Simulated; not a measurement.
# BiPO4 (P2_1/m): the dielectric response by several routes, part 2 of 2

How strongly does BiPO4 (P2_1/m) screen? Routes: perturbation theory, a sum over states and the RPA step of G0W0.

Linear response on r2SCAN, plane waves, PAW. Known limits of the many-body steps: not at the basis limit; no spin-orbit coupling; coarse k mesh.

So far. Step 2 (Response to a homogeneous field): One over ε∞ averages 0.26, near the quarter of exact exchange in PBE0. Step 3 (Independent-particle spectrum): The sum gives ε∞ = 3.92, 3.84 and 4.05 without local fields.

## 3. Independent-particle spectrum (continued)

Level of this step: independent-particle optics on r2SCAN, plane waves, PAW; PAW set soft_1.

Independent particles, no local fields, Gaussian width 0.2 eV. Table of ε₂ by photon energy; read off at these points:

```tsv
photon energy (eV)	xx	yy	zz
4.00	0	0	0
4.50	3.0e-4	0.00102	0.00609
5.00	0.535	0.235	1.66
5.50	2.75	1.76	4.63
6.00	3.29	5.57	3.87
6.10	3.23	5.90	3.95
6.50	4.48	5.29	3.74
7.00	6.30	5.69	5.98
7.20	6.55	5.33	6.34
7.40	6.94	4.58	6.06
7.50	6.79	4.20	5.87
8.00	4.69	3.69	4.45
8.50	3.67	2.80	3.84
9.00	2.47	1.55	2.79
9.50	0.953	1.06	1.30
10.00	0.823	1.08	1.21
10.50	1.67	2.84	1.68
10.90	2.30	3.79	2.11
11.00	2.37	3.73	2.14
11.50	3.18	3.25	3.07
11.70	3.31	3.27	3.32
11.80	3.26	3.24	3.33
12.00	2.98	2.94	3.31
12.50	2.66	2.63	2.85
13.00	2.92	2.73	2.49
13.50	2.24	2.21	2.00
14.00	1.88	1.95	2.08
14.50	1.97	1.95	2.39
15.00	2.47	1.78	2.27
15.50	2.34	2.15	2.14
16.00	2.35	2.14	2.10
16.50	2.23	2.21	2.14
17.00	1.92	2.09	2.15
17.50	1.73	1.90	1.87
18.00	1.73	1.70	1.84
18.50	1.61	1.60	1.74
19.00	1.27	1.42	1.40
19.50	1.14	1.27	1.31
20.00	1.07	1.10	1.24
20.50	1.04	1.06	1.09
21.00	1.06	1.04	0.952
21.50	0.988	0.985	0.934
22.00	0.852	0.758	0.795
22.50	0.789	0.671	0.701
23.00	0.694	0.612	0.602
23.50	0.581	0.539	0.528
24.00	0.526	0.562	0.512
24.50	0.531	0.528	0.465
25.00	0.463	0.525	0.426
```

The loss function has structure finer than the step of the table below, so its rows give means over 1 eV, whole bins alone (the curve runs from 0 to 25 eV). Peaks (eV: height): xx 9.4: 0.820, 23.3: 1.41; yy 9.0: 0.500, 22.5: 1.35; zz 9.5: 0.678, 23.3: 1.54.

Independent particles, no local fields, Gaussian width 0.2 eV. The loss function by photon energy; means over each step:

```tsv
photon energy (eV)	xx	yy	zz
4	0	2.4e-6	1.0e-5
5	0.0173	0.00850	0.0286
6	0.0651	0.0720	0.0983
7	0.103	0.152	0.112
8	0.210	0.254	0.214
9	0.471	0.416	0.394
10	0.280	0.140	0.335
11	0.186	0.201	0.197
12	0.268	0.300	0.250
13	0.333	0.350	0.377
14	0.420	0.428	0.367
15	0.352	0.416	0.394
16	0.400	0.404	0.429
17	0.516	0.461	0.460
18	0.582	0.584	0.542
19	0.762	0.695	0.687
20	0.899	0.885	0.819
21	0.918	0.936	1.01
22	1.09	1.22	1.23
23	1.32	1.32	1.49
24	1.25	1.10	1.36
```

## 4. RPA screening from the G0W0 run

G0W0 replaces the xc potential by the self-energy, built once from these orbitals. Only a window of levels is corrected, while the sums run over the empty bands that the input names. This step takes PAW set soft_1 files.

This step: G0W0 on r2SCAN, plane waves, PAW; PAW set soft_1.

File input.yaml:

```yaml
crystal:
  lattice:
    - [4.709, 0.0, 0.0]
    - [0.0, 7.073, 0.0]
    - [-0.5294454425, 0.0, 4.8421409029]
  atoms:
    - { symbol: Bi, position: [0.1649166619, 0.75, 0.1375081822] }
    - { symbol: Bi, position: [0.8350833381, 0.25, 0.8624918178] }
    - { symbol: P, position: [0.3079813141, 0.25, 0.3742077107] }
    - { symbol: P, position: [0.6920186859, 0.75, 0.6257922893] }
    - { symbol: O, position: [0.2369304934, 0.25, 0.6770108465] }
    - { symbol: O, position: [0.7630695066, 0.75, 0.3229891535] }
    - { symbol: O, position: [0.365178234, 0.75, 0.6061505741] }
    - { symbol: O, position: [0.634821766, 0.25, 0.3938494259] }
    - { symbol: O, position: [0.1753072584, 0.4203437256, 0.2096047843] }
    - { symbol: O, position: [0.8246927416, 0.9203437256, 0.7903952157] }
    - { symbol: O, position: [0.8246927416, 0.5796562744, 0.7903952157] }
    - { symbol: O, position: [0.1753072584, 0.0796562744, 0.2096047843] }
kpoints:
  mp_grid: { grid: [4, 2, 4] }
hamiltonian:
  xc: r2scan
  pseudopotentials: { kind: paw, paw: { folder: soft_1 } }
scf:
  occupations: { method: fixed }
gw:
  n_empty_bands: 884
  ecut_chi: 180.0
  qp_bands: [v4, c4]
  qp_kpoints: band_edges
  screening: { model: contour_deformation }
```

Started as:

```bash
$ dft run input.yaml --threads 3 --pin off --max-ram 92160MiB --backend cuda --events-out ev --progress --plain --runs-dir out --devices 1 --max-vram 13GiB
```

Numbers of over 12 decimals in the logs are rounded to 6 here.

The log of the run:

```text
GPUs: using 1 of 1 available (devices: 1).
[...]
GPU FFT provider: cuFFT
GPU libraries: cuBLAS 13.8.2, cuFFT 12.4.0, cuSOLVER 12.3.4
Crystal: 12 atoms, lattice volume = 161.276 Å³
Basis set: ecut = 500 eV, 4095 PW (Γ), exchange–correlation on 144×216×144 points (64 copies of the dense FFT grid, shifted against one another)
Bands: 56, of which v1, the nominal top of the filled ones, is band 44 counted from 1 (43 counted from 0)
[...]
2    48     12.4785   -10.5919    -3.9790   -15.3733  0.8244    13.2869    13.2809  root
[...]
19    45     11.7381   -10.7503    -3.6932   -15.1724  0.8310    12.4713    12.4670  root
    19    46     11.7381   -10.7503    -3.6932   -15.1724  0.8310    12.4713    12.4670  root
    19    47     12.1166   -11.2791    -3.8121   -15.8897  0.8260    12.9208    12.9152  root
    19    48     12.1166   -11.2791    -3.8121   -15.8897  0.8260    12.9208    12.9152  root
[key lines of the parts left out:]
SCF converged after 9 iterations
Free energy (F): -30897.932226 eV
Fermi energy:    6.237517 eV
```

Run time: 2 min. Hardware: 1 × NVIDIA H100 80GB HBM3 (shared by 6 runs) with 3 threads of AMD EPYC 7R13 (Zen 3), shared host; peak memory 4.6 GiB; 3.5 min of CPU time.

This step gave:

```
bands summed                                 : 928
RPA ε∞ on this mesh (eigenvalues)            : 3.358, 3.647, 3.770
plane waves in the screening matrix          : 883
G0W0 gap on the mesh                         : 5.824 eV
k of the valence top                         : 0, -0.5, -0.5
k of the conduction bottom                   : 0, 0, -0.5
starting gap on the mesh                     : 4.503 eV
least direct G0W0 gap on the computed points : 6.112 eV
```

The gap on the mesh goes from 4.50 eV to 5.82 eV, a correction of +1.32 eV. Between the two edge states, bare exchange in place of the xc potential would open the gap by 7.87 eV, and correlation takes back 6.55 eV.

Mean over the mesh in bins of 0.25 1/Å. Static inverse dielectric function, diagonal against length of q+G:

```tsv
length of q+G (Å⁻¹)	static inverse dielectric function, diagonal
0.33	0.304
0.51	0.343
0.74	0.384
1.02	0.454
1.27	0.512
1.50	0.565
1.76	0.620
2.00	0.667
2.25	0.712
2.50	0.750
2.75	0.784
3.00	0.814
3.25	0.840
3.51	0.862
3.75	0.880
4.01	0.896
4.25	0.909
4.50	0.920
4.75	0.931
5.00	0.940
5.25	0.948
5.50	0.956
5.75	0.962
6.00	0.968
6.25	0.973
6.50	0.978
6.75	0.981
```

## 5. The values together

Times are wall times on 1 × NVIDIA H100 80GB HBM3 (shared by 6 runs) with 3 threads of AMD EPYC 7R13 (Zen 3), shared host, good to a factor of about two.

```tsv
method	mesh	ε∞, low	middle	high	mean	time
perturbation theory (local fields and xc kernel)	4×4×4 (response on 144 points)	3.63	3.75	4.08	3.82	82 s
sum over states (no local fields)	6×4×6	3.84	3.92	4.05	3.94	2.6 min
RPA with local fields, on the GW mesh	4×2×4	3.36	3.65	3.77	3.59	2 min
```

## 6. Results

```yaml
perturbation_theory_local_fields_and_xc_kernel: 3.63, 3.75, 4.08
sum_over_states_no_local_fields: 3.84, 3.92, 4.05
rpa_with_local_fields_on_the_gw_mesh: 3.36, 3.65, 3.77
```

What this shows: Mean Born effective charge: Bi1 4.80, P3 3.88, O5 -2.06, O7 -2.14, O9 -2.24 e. Distinct peaks of the ε₂ (xx) stand at 7.4 and 11.7 eV; the one at 7.4 eV is strongest. Distinct peaks of the loss function (xx) stand at 9.4 and 23.3 eV; the one at 23.3 eV is strongest. The sum without local fields gives 3.94 in the mean against 3.82 by perturbation theory; local fields lower ε∞ and the xc kernel gives part of it back, though the sum also carries the error of its own mesh. The RPA values on the 4×2×4 mesh average 0.94 times those of perturbation theory (means 3.59 and 3.82). Without the xc kernel RPA should lie a little lower, as the mean does. Ions are clamped, so the lattice part of the static constant is not in these numbers.

[Paths, hosts, dates, memory and timing lines, banners, echoed tables and standing remarks are left out of the program output.]

[Logs are printed without paths, hosts, clocks, repeated set-up lines and the standing remarks that a program may print on its own settings, such as how far it seeks lower states.]

[Runs of the session that timed out or met a known fault of the program may be left out.]

[Cells called generated may have been cut or substituted from an entry of the Crystallography Open Database or the Materials Project.]

[Hosts, paths, dates, database ids (printed as entryN), source tags and the programs' standing remarks are cut or masked in the printed files.]
